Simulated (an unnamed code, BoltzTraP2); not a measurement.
# Band extrema and thermoelectric coefficients of PbSe

Aim: where do the bands of PbSe have their extrema, how heavy are electrons and holes, and what Seebeck coefficient follows?

Method: DFT LDA, scalar-relativistic, plane waves, PAW, in the unnamed code.

### 1. The starting structure

It takes space group Cmcm (No. 63, orthorhombic). The conventional cell has a = 4.310 Å, b = 12.268 Å, c = 4.450 Å, α = 90.00°, β = 90.00°, γ = 90.00°. Nearest to Pb lie 5 Se at 2.82 to 3.10 Å. Se has 5 Pb at 2.82 to 3.10 Å nearest. Farther neighbours and most contacts between anions are not listed.

As a file:

```cif
data_structure
_symmetry_space_group_name_H-M 'Cmcm'
_symmetry_Int_Tables_number 63
_cell_length_a 4.3098
_cell_length_b 12.2679
_cell_length_c 4.4505
_cell_angle_alpha 90.000
_cell_angle_beta 90.000
_cell_angle_gamma 90.000
_cell_volume 235.30
loop_
_atom_site_label
_atom_site_type_symbol
_atom_site_symmetry_multiplicity
_atom_site_Wyckoff_symbol
_atom_site_fract_x
_atom_site_fract_y
_atom_site_fract_z
_atom_site_occupancy
Pb1 Pb 4 c 0.50000 0.86824 0.75000 1
Se1 Se 4 c 0.50000 0.63871 0.75000 1
```

### 2. A first look on a coarse mesh

A coarse mesh with broad smearing shows cheaply whether there is a gap and how far the cell is from rest. The later settings follow from it.

Input file input.yaml:

```yaml
crystal:
  lattice:
    - [2.154877, -6.133947, 0.0]
    - [2.154877, 6.133947, 0.0]
    - [0.0, 0.0, 4.450494]
  atoms:
    - { symbol: Pb, position: [0.631761, 0.368239, 0.75] }
    - { symbol: Pb, position: [0.368239, 0.631761, 0.25] }
    - { symbol: Se, position: [0.86129, 0.13871, 0.75] }
    - { symbol: Se, position: [0.13871, 0.86129, 0.25] }
kpoints:
  mp_grid: { grid: [4, 4, 4] }
hamiltonian:
  xc: lda
scf:
  occupations: { method: gaussian, width: 0.1 }
output:
  forces: true
  stress: true
  eigenvalues: true
```

The run is started by

```
dft run input.yaml --threads 2 --pin off --max-ram 5120MiB --backend cpu --events-out ev --progress --plain --runs-dir out
```

Numbers of over 12 decimals in the logs are rounded to 6 here.

What it wrote:

```text
Engine: dft, x86_64-unknown-linux-gnu
Pseudopotentials: kind: paw
Pseudopotential: Pb, paw, valence charge 14, recommended cutoff 420 eV (normal), Pb.paw
Pseudopotential: Se, paw, valence charge 16, recommended cutoff 420 eV (normal), Se.paw
Functional definition: SPW92
  exchange = slater_x
  correlation = pw_c
Crystal: 4 atoms, lattice volume = 117.652 Å³
Basis set: ecut = 420 eV, 2309 PW (Γ)
Bands: 36, of which v1, the nominal top of the filled ones, is band 30 counted from 1 (29 counted from 0)
Symmetry: 8 space group operations
Space group: Cmcm (ITA 63), of the structure as read, at distance tolerance 4.9e-5 Å
k-points: 21 of 64
Non-local potential: Pb, projectors of the file, l = 0: 2, l = 1: 2, l = 2: 2, l = 3: 2
Non-local potential: Se, projectors of the file, l = 0: 2, l = 1: 2, l = 2: 3, l = 3: 1
PAW form: soft (Blöchl's): semilocal exchange-correlation on the pseudo side does not see the compensation charge
PAW frozen core: Pb, regenerated for the run's functional, and the local potential with it (the file was generated under x = pbe(κ = 0.804, μ = 0.219515), c = pbe(β = 0.066725))
PAW frozen core: Se, regenerated for the run's functional, and the local potential with it (the file was generated under x = pbe(κ = 0.804, μ = 0.219515), c = pbe(β = 0.066725))
PAW one-centre angular grid: Pb, 590 points (default); XC on 64 Gauss nodes
PAW one-centre angular grid: Se, 590 points (default); XC on 64 Gauss nodes
Initial density: superposition of atomic densities (neutral atoms: chi_scale 0, normalization atom), corrected by the library's trained network
Initial wavefunctions: pseudopotential atomic-orbital guess
Functional: x = slater, c = lda
SCF iter   1: F=—  HF=-33973.049947 eV  |F-HF|=—  |Δ(HF+E_count)|=         —  Δρ=4.34e-3  dr2=1.90e-2  ethr=1.77e-3  ⟨swp⟩=6.7  Hψ=3043  notcnv=0
preconditioner: auto → Resta (q_TF=auto, 2.439 Å⁻¹)  ε∞=3.3  [insulator: Δε(μ)=1.077 eV  Ē_g=14.259 eV  σ=0.100 eV  W_gap=1.00  n_scr=26 (ndim 8)  ℏωp=21.7 eV  f_vac=0.003  D(μ)=0.00/eV (n_scr^D=0)  ε∞_Penn≈3.3]
SCF iter   2: F=—  HF=-33973.041942 eV  |F-HF|=—  |Δ(HF+E_count)|=   8.00e-3  Δρ=2.35e-3  dr2=4.28e-3  ethr=3.16e-5  ⟨swp⟩=1.4  Hψ=1087  notcnv=0  defer=1
SCF iter   3: F=—  HF=-33973.040794 eV  |F-HF|=—  |Δ(HF+E_count)|=   1.15e-3  Δρ=4.32e-4  dr2=3.18e-4  ethr=7.13e-6  ⟨swp⟩=2.0  Hψ=1000  notcnv=0  defer=1
SCF iter   4: F=—  HF=-33973.040717 eV  |F-HF|=—  |Δ(HF+E_count)|=   7.75e-5  Δρ=2.00e-4  dr2=3.85e-5  ethr=5.31e-7  ⟨swp⟩=2.0  Hψ=1348  notcnv=0  defer=1
SCF iter   5: F=—  HF=-33973.040709 eV  |F-HF|=—  |Δ(HF+E_count)|=   7.85e-6  Δρ=4.24e-5  dr2=2.20e-6  ethr=6.41e-8  ⟨swp⟩=2.0  Hψ=1348  notcnv=0  defer=1
SCF iter   6: F=—  HF=-33973.040707 eV  |F-HF|=—  |Δ(HF+E_count)|=   1.84e-6  Δρ=1.19e-5  dr2=1.99e-7  ethr=3.67e-9  ⟨swp⟩=2.0  Hψ=1348  notcnv=0  defer=1
SCF iter   7: F=-33973.040707 eV  HF=-33973.040707 eV  |F-HF|=4.67e-9  |Δ(HF+E_count)|=   4.92e-8  Δρ=3.07e-6  dr2=1.19e-8  ethr=1.67e-10  ⟨swp⟩=8.4  Hψ=3256  notcnv=0
SCF 1 converged in 7 iterations: F = -33973.040707 eV  dr2 = 1.19e-8
  greatest PAW one-centre occupation: 1.000 electrons in one spin orbital (limit 2), on the Se atom at site 3 (counted from 0), in its partial waves of l = 2
SCF converged after 7 iterations
Free energy (F): -33973.040707 eV
Harris-Foulkes:  -33973.040707 eV  (|F-HF|=4.67e-9)
Internal energy: -33973.040707 eV  (E = F + TS)
E sigma→0 (E₀):  -33973.040707 eV
Fermi energy:    8.287676 eV
--- Per-component energies (eV) ---
  E_band       = -894.648194
  E_kinetic    = 812.879307
  E_local      = -7218.351786  (includes V_loc(G=0)·N_el)
  E_nonlocal   = -470.281554
  E_hartree    = 3343.093844
  E_xc         = -645.274343
  E_vxc        = -463.593797  (∫ρ·V_xc dr)
  E_paw        = -23856.262483  (= ΣΔE_a)
  E_vpaw       = -241.483638  (= ΣTr[D̂ρ^β])
  E_aug_tail   = -0.001077  (compensation charges beyond the density's cutoff)
  E_ewald      = -5943.121913
  E_core_change = 4.279297  (= ΣΔE_core)
  E_smearing   = -0.000000  (= −TS)
  E_closure    = 0.000000  (closes the sum)
  Σ components = -33973.040707   (vs F -33973.040707, Δ=0.00e0)
--- Forces (eV/Å), atoms counted from 1 ---
  atom   1  Pb     0.00000000    -0.10535184     0.00000000
  atom   2  Pb     0.00000000     0.10535184     0.00000000
  atom   3  Se     0.00000000     0.08790688     0.00000000
  atom   4  Se     0.00000000    -0.08790688     0.00000000
  max |Σ_I F_I| component: 1.39e-17 eV/Å
--- Stress (GPa, compression-positive) ---
       -3.346286       0.000000       0.000000
        0.000000      -3.264516       0.000000
        0.000000       0.000000      -3.565311
  P = ⅓ Tr σ = -3.3920 GPa (-33.920 kbar)
--- Band table (eV; the first three rows and the last of 21) ---
  k-point 0: bands = [... 26 lower, 5.6358, 6.2378, 6.4991, 7.3948, 12.1609, 12.2171, 12.3727, 13.0017, ... 2 higher]
  k-point 1: bands = [... 26 lower, 6.0798, 6.6185, 6.9860, 7.1034, 10.7892, 10.9581, 11.0111, 11.6657, ... 2 higher]
  k-point 2: bands = [... 26 lower, 6.9273, 6.9273, 7.7304, 7.7304, 9.2275, 9.2275, 10.0663, 10.0663, ... 2 higher]
  k-point 20: bands = [... 26 lower, 6.8199, 6.8199, 7.3496, 7.3496, 9.0098, 9.0098, 10.5231, 10.5231, ... 2 higher]
```

The job ended after 0.8 s (2 threads of AMD EPYC 9R45, shared host; peak memory 0.47 GiB; 1.5 s of CPU time).

A gap read on the k-mesh alone can miss the band edges.

Numbers from this step:

- free energy: -33973.0407 eV
- pressure: -3.392 GPa
- energy per atom: -8493.2602 eV
- volume per atom: 29.41 Å³
- VBM k: 0, 0, -0.5
- CBM k: -0.5, -0.5, 0
- gap on the ground-state mesh: 1.108 eV
- direct gap on the ground-state mesh: 1.350 eV

Force by atom:

```
atom  x (eV/Å)  y (eV/Å)  z (eV/Å)   size
 Pb1     0.000    -0.105     0.000  0.105
 Pb2     0.000     0.105     0.000  0.105
 Se3     0.000     0.088     0.000  0.088
 Se4     0.000    -0.088     0.000  0.088
```

The cell starts stretched (-3.4 GPa), and the mesh shows a gap of 1.11 eV.

### 3. Relaxing the structure

Gaps and masses hang on the geometry, which is therefore relaxed at this level first.

input.yaml, the sections that differ from step 2:

```yaml
kpoints:
  mp_grid: { grid: [8, 8, 6] }
scf:
  occupations: { method: gaussian, width: 0.02 }
output:
  forces: true
  stress: true
  eigenvalues: true
  write_density: true
  write_potential: true
  elf: true
  volumetric_format: npy
relax:
  adjacent_minimum: "off"
  f_tol: 0.005
  max_steps: 80
  cell: { stress_tol: 0.05 }
# crystal, hamiltonian: as in step 2
```

What it wrote:

```text
[...]
Crystal: 4 atoms, lattice volume = 117.652 Å³
Basis set: ecut = 420 eV, 2309 PW (Γ)
Bands: 36, of which v1, the nominal top of the filled ones, is band 30 counted from 1 (29 counted from 0)
Symmetry: 8 space group operations
[...]
k-points: 84 of 384
[...]
SCF iter   1: F=—  HF=-33973.037706 eV  |F-HF|=—  |Δ(HF+E_count)|=         —  Δρ=4.28e-3  dr2=1.63e-2  ethr=1.77e-3  ⟨swp⟩=7.6  Hψ=12575  notcnv=0
[...]
SCF iter   7: F=-33973.029236 eV  HF=-33973.029236 eV  |F-HF|=3.91e-9  |Δ(HF+E_count)|=   8.69e-9  Δρ=3.31e-6  dr2=1.25e-8  ethr=1.67e-10  ⟨swp⟩=12.3  Hψ=21194  notcnv=0
SCF 1 converged in 7 iterations: F = -33973.029236 eV  dr2 = 1.25e-8
[...]
relax step   1: F+E_penalty+E_count = -33973.02923584 eV  Δ(F+E_penalty+E_count) = +0.000e0 eV  max|allowed force component| = 9.926e-2 eV/Å  Δτ_max = 0.0000 Å  P = -3.263 GPa  Ω = 117.652 Å³  (7 SCF iters, dr2 threshold 1.00e-7 eV, accepted)
Crystal: 4 atoms, lattice volume = 104.964 Å³
Basis set: ecut = 420 eV, 2031 PW (Γ)
[...]
iter 1 solved again at ethr=1.99e-5 eV; its pass at ethr=3.10e-3 eV (dr2=1.19e-2 eV) is discarded
[...]
SCF iter   6: F=-33973.129693 eV  HF=-33973.129693 eV  |F-HF|=2.24e-8  |Δ(HF+E_count)|=   4.66e-7  Δρ=8.59e-6  dr2=6.70e-8  ethr=6.67e-10  ⟨swp⟩=11.1  Hψ=28786  notcnv=0
SCF 2 converged in 6 iterations: F = -33973.129693 eV  dr2 = 6.70e-8
relax step   2: F+E_penalty+E_count = -33973.12969341 eV  Δ(F+E_penalty+E_count) = -1.005e-1 eV  max|allowed force component| = 1.715e-1 eV/Å  Δτ_max = 0.0674 Å  P = +1.511 GPa  Ω = 104.964 Å³  energy of the carried Pulay correction = +1.942e-3 eV  (6 SCF iters, dr2 threshold 4.00e-7 eV, accepted)
Crystal: 4 atoms, lattice volume = 106.861 Å³
Basis set: ecut = 420 eV, 2075 PW (Γ)
[...]
SCF iter   5: F=-33973.144129 eV  HF=-33973.144129 eV  |F-HF|=5.73e-8  |Δ(HF+E_count)|=   1.07e-6  Δρ=1.76e-5  dr2=2.72e-7  ethr=6.67e-10  ⟨swp⟩=11.9  Hψ=30248  notcnv=0
SCF 3 converged in 5 iterations: F = -33973.144129 eV  dr2 = 2.72e-7
relax step   3: F+E_penalty+E_count = -33973.14412926 eV  Δ(F+E_penalty+E_count) = -1.444e-2 eV  max|allowed force component| = 2.965e-2 eV/Å  Δτ_max = 0.0384 Å  P = -0.124 GPa  Ω = 106.861 Å³  energy of the carried Pulay correction = +1.627e-3 eV  (5 SCF iters, dr2 threshold 4.00e-7 eV, accepted)
[...]
relax step   4: F+E_penalty+E_count = -33973.14457712 eV  Δ(F+E_penalty+E_count) = -4.479e-4 eV  max|allowed force component| = 9.306e-3 eV/Å  Δτ_max = 0.0103 Å  P = -0.073 GPa  Ω = 107.105 Å³  energy of the carried Pulay correction = +1.588e-3 eV  (4 SCF iters, dr2 threshold 2.45e-7 eV, accepted)
[...]
relax step   5: F+E_penalty+E_count = -33973.14477083 eV  Δ(F+E_penalty+E_count) = -1.937e-4 eV  max|allowed force component| = 9.314e-4 eV/Å  Δτ_max = 0.0052 Å  P = +0.042 GPa  Ω = 106.739 Å³  energy of the carried Pulay correction = +1.647e-3 eV  (5 SCF iters, dr2 threshold 2.02e-8 eV, accepted)
[...]
relax step   6: F+E_penalty+E_count = -33973.14475897 eV  Δ(F+E_penalty+E_count) = +1.186e-5 eV  max|allowed force component| = 4.749e-3 eV/Å  Δτ_max = 0.0009 Å  P = -0.001 GPa  Ω = 106.839 Å³  energy of the carried Pulay correction = +1.631e-3 eV  (4 SCF iters, dr2 threshold 8.17e-9 eV, accepted)
[...]
SCF iter   6: F=-33973.143365 eV  HF=-33973.143365 eV  |F-HF|=7.28e-12  |Δ(HF+E_count)|=  1.46e-11  Δρ=3.24e-8  dr2=1.57e-12  ethr=1.00e-12  ⟨swp⟩=6.0  Hψ=13497  notcnv=0
SCF 7 converged in 6 iterations: F = -33973.143365 eV  dr2 = 1.57e-12
relax step   7: F+E_penalty+E_count = -33973.14336484 eV  Δ(F+E_penalty+E_count) = +1.394e-3 eV  max|allowed force component| = 4.817e-3 eV/Å  Δτ_max = 0.0000 Å  P = -0.009 GPa  Ω = 106.839 Å³  stress off target by 2.95e-2 GPa  SCF on the basis re-selected at this cell (its energy is not comparable with the rows above)  (6 SCF iters)
basis re-selected at this cell: Δ(F+E_penalty+E_count) = +1.394e-3 eV, ΔP = -0.008 GPa vs the last step (what re-selecting the basis moved, of the pressure what is left beyond the Pulay correction that the steps carried, after the strain that the cell walked since its last selection, with what the two solves' SCF thresholds leave and, on support functions, any second-order correction that the steps lacked; it is no m [...]
SCF converged after 6 iterations
Free energy (F): -33973.143365 eV
[...]
Internal energy: -33973.143365 eV  (E = F + TS)
E sigma→0 (E₀):  -33973.143365 eV
Fermi energy:    9.664215 eV
[...]
--- Forces (eV/Å), atoms counted from 1 ---
  atom   1  Pb     0.00000000     0.00433995     0.00000000
  atom   2  Pb     0.00000000    -0.00433995     0.00000000
  atom   3  Se     0.00000000    -0.00481656     0.00000000
  atom   4  Se     0.00000000     0.00481656     0.00000000
  max |Σ_I F_I| component: 0.00e0 eV/Å
--- Stress (GPa, compression-positive) ---
       -0.027190       0.000000       0.000000
        0.000000       0.028260       0.000000
        0.000000       0.000000      -0.029460
  P = ⅓ Tr σ = -0.0095 GPa (-0.095 kbar)
--- Band table (eV; the first three rows and the last of 84) ---
  k-point 0: bands = [... 26 lower, 6.9215, 7.2939, 7.7464, 8.6265, 13.4528, 13.5682, 14.0293, 14.5192, ... 2 higher]
  k-point 1: bands = [... 26 lower, 7.1378, 7.4993, 8.0598, 8.4062, 12.9962, 13.2267, 13.3486, 13.7896, ... 2 higher]
  k-point 2: bands = [... 26 lower, 7.7046, 7.9957, 8.3985, 8.7858, 11.5623, 11.5624, 11.9053, 12.2893, ... 2 higher]
  k-point 83: bands = [... 26 lower, 8.3137, 8.3137, 8.6582, 8.6582, 10.4743, 10.4743, 12.0541, 12.0541, ... 2 higher]
--- Relaxed structure (6 steps of the walk, 6 accepted, 1 SCFs on fresh bases) ---
  F+E_penalty+E_count = -33973.14336484 eV   max|allowed force component| = 4.817e-3 eV/Å   (the final SCF, on the basis selected at the relaxed cell)
  cell:  # Å, volume = 106.8392 Å³
    - [2.098559, -5.826503, 0.0]
    - [2.098559, 5.826503, 0.0]
    - [0.0, 0.0, 4.368896]
  atoms:
    - { symbol: Pb, position: [0.626384, 0.373616, 0.75] }
    - { symbol: Pb, position: [0.373616, 0.626384, 0.25] }
    - { symbol: Se, position: [0.866532, 0.133468, 0.75] }
    - { symbol: Se, position: [0.133468, 0.866532, 0.25] }
```

Elapsed: 21 s, on 2 threads; peak memory 0.65 GiB.

The steps of the relaxation:

```
step  energy less that of the first step (eV)  largest force component (eV/Å)  pressure (GPa)  volume (Å³)
   1                                   0.0000                          0.0993           -3.26       117.65
   2                                  -0.1005                          0.1715            1.51       104.96
   3                                  -0.1149                          0.0297           -0.12       106.86
   4                                  -0.1153                          0.0093           -0.07       107.10
   5                                  -0.1155                          0.0009            0.04       106.74
   6                                  -0.1155                          0.0047            0.00       106.84
  7*                                  -0.1141                          0.0048           -0.01       106.84
```

Relaxation steps marked * repeat the geometry before them on a plane-wave basis chosen anew for their cell, so energy and pressure can jump there.

Forces are held to the 8 operations that the run works with; a distortion that breaks them can't arise in this run.

```
conventional cell, symmetrised  before   after  change
                         a (Å)   4.310   4.197  -2.6 %
                         b (Å)  12.268  11.653  -5.0 %
                         c (Å)   4.450   4.369  -1.8 %
              volume (Å³/atom)   29.41   26.71  -9.2 %
```

The atoms that moved most (Å, as changes of fractional coordinates times the final cell):

```
atom     dx      dy     dz  length
 Pb1  0.000   0.063  0.000   0.063
 Pb2  0.000  -0.063  0.000   0.063
 Se3  0.000  -0.061  0.000   0.061
 Se4  0.000   0.061  0.000   0.061
```

Final coordinates:

```xyz
4
Lattice="2.0986 -5.8265 0.0000 2.0986 5.8265 0.0000 0.0000 0.0000 4.3689" Properties=species:S:1:pos:R:3 pbc="T T T"
Pb    2.0986   -1.4727    3.2767
Pb    2.0986    1.4727    1.0922
Se    2.0986   -4.2712    3.2767
Se    2.0986    4.2712    1.0922
```

This step gave:

```yaml
free_energy: -33973.1434 eV
pressure: -0.009463 GPa
energy_per_atom: -8493.2858 eV
volume_per_atom: 26.71 Å³
vbm_k: 0.125, 0.25, 0
cbm_k: 0.375, 0.375, 0
gap_on_the_ground_state_mesh: 0.8159 eV
direct_gap_on_the_ground_state_mesh: 0.9523 eV
```

ELF in the bc plane of the conventional cell at fractional x = 0.000, with atoms of Pb and Se within 0.2 Å of it. It is the smooth field of the valence electrons, not physical close to the nuclei.

Ten even steps from '0' (0.01) to '9' (0.79), each cell a mean:
```
269999973244455421122221124676521
489867985342124531011100001222101
599624895431003541000000000000001
599745995331014541000000000111001
379989984344345531111110012344210
148999863234444311234331136788741
114676531112222113454443258999984
101222110001110025531234379877996
200000000000000135520024479624898
200011000000000025520034479745997
102344310011111124543343369989995
026888742123333212444442247999962
```
Columns run along b (11.7 Å), rows up along c (4.4 Å), edges of the conventional cell, whose origin can differ from the input's. Atoms in or near the plane, at fractional coordinates: Pb at (0.37, 0.75), Pb at (0.63, 0.25), Se at (0.13, 0.75), Se at (0.87, 0.25).

Valence density in the bc plane of the conventional cell at fractional x = 0.000, with atoms of Pb and Se within 0.2 Å of it. It is the smooth field of the valence electrons, not physical close to the nuclei.

Ten steps, logarithmic in the rise over the least value, from '0' (0 e/Å³) to '9' (32 e/Å³), each cell a mean:
```
001232110013332100000000000000000
012576311135653100000000000000000
013798421246764200000000000000000
013797421146664200000000000000000
012354211124543100000000000000000
001121100012221000011100000111000
000000000000000000123321001232210
000000000000000001245542112476310
000000000000000001357653113699520
000000000000000001356652112688420
000000000000000000234431112354210
000111000001110000112210001122100
```
Columns run along b (11.7 Å), rows up along c (4.4 Å), edges of the conventional cell, whose origin can differ from the input's. Atoms in or near the plane, at fractional coordinates: Pb at (0.37, 0.75), Pb at (0.63, 0.25), Se at (0.13, 0.75), Se at (0.87, 0.25).

Electrostatic potential energy in the bc plane of the conventional cell at fractional x = 0.000, with atoms of Pb and Se within 0.2 Å of it. With pseudopotentials it is smooth inside the atoms' cores, unlike the true potential.

Ten even steps from '0' (-31 eV) to '9' (14 eV), each cell a mean:
```
998655799862126899998899999999999
985565478720001699999999999999999
984677478601310589999999999999999
985676478600210689999999999999999
996444589830003799999999999999999
999767899975457899987789999988999
999999999998889998731147998655799
999999999999999998400005886455479
999999999999999997203203885577569
999999999999999997202103885576469
999999999999999998510016897444589
999989999988788999864468999877899
```
Columns run along b (11.7 Å; values clipped at the 3rd and 97th percentile), rows up along c (4.4 Å), edges of the conventional cell, whose origin can differ from the input's. Atoms in or near the plane, at fractional coordinates: Pb at (0.37, 0.75), Pb at (0.63, 0.25), Se at (0.13, 0.75), Se at (0.87, 0.25).

### 4. Relaxing the structure

This relaxation starts from the cell in which the run before ended, with a plane-wave basis chosen for that cell.

input.yaml, the sections that differ from step 3:

```yaml
crystal:
  lattice:
    - [2.0985589122, -5.8265026857, 0.0]
    - [2.0985589122, 5.8265026857, 0.0]
    - [0.0, 0.0, 4.3688956415]
  atoms:
    - { symbol: Pb, position: [0.626383593, 0.373616407, 0.75] }
    - { symbol: Pb, position: [0.373616407, 0.626383593, 0.25] }
    - { symbol: Se, position: [0.8665324634, 0.1334675366, 0.75] }
    - { symbol: Se, position: [0.1334675366, 0.8665324634, 0.25] }
# kpoints, hamiltonian, scf, output, relax: as in step 3
```

What it wrote:

```text
[...]
Crystal: 4 atoms, lattice volume = 106.839 Å³
Basis set: ecut = 420 eV, 2063 PW (Γ)
Bands: 36, of which v1, the nominal top of the filled ones, is band 30 counted from 1 (29 counted from 0)
Symmetry: 8 space group operations
[...]
k-points: 84 of 384
[...]
--- Relaxed structure (1 steps of the walk, 1 accepted, 1 SCFs on fresh bases) ---
[...]
cell:  # Å, volume = 106.8392 Å³
    - [2.0985589122, -5.8265026857, 0.0]
    - [2.0985589122, 5.8265026857, 0.0]
    - [0.0, 0.0, 4.3688956415]
  atoms:
    - { symbol: Pb, position: [0.626383593, 0.373616, 0.75] }
    - { symbol: Pb, position: [0.373616, 0.626383593, 0.25] }
    - { symbol: Se, position: [0.866532, 0.1334675366, 0.75] }
    - { symbol: Se, position: [0.1334675366, 0.866532, 0.25] }
[key lines of the parts left out:]
SCF converged after 5 iterations
Free energy (F): -33973.143365 eV
Fermi energy:    9.664215 eV
P = ⅓ Tr σ = -0.0095 GPa (-0.095 kbar)
```

The job ended after 5.5 s (2 threads; peak memory 0.63 GiB).

Little changed from the start: no atom moved by 0.005 Å and no cell edge by 0.1 %.

(Part 1 of 4 ends here.)

[Launcher and loader lines and one remark on files are left out of these logs.]

[Logs are printed without paths, hosts, clocks, repeated set-up lines and the standing remarks that a program may print on its own settings, such as how far it seeks lower states.]

[Hosts, paths, dates, database ids (printed as entryN), source tags and the programs' standing remarks are cut or masked in the printed files.]
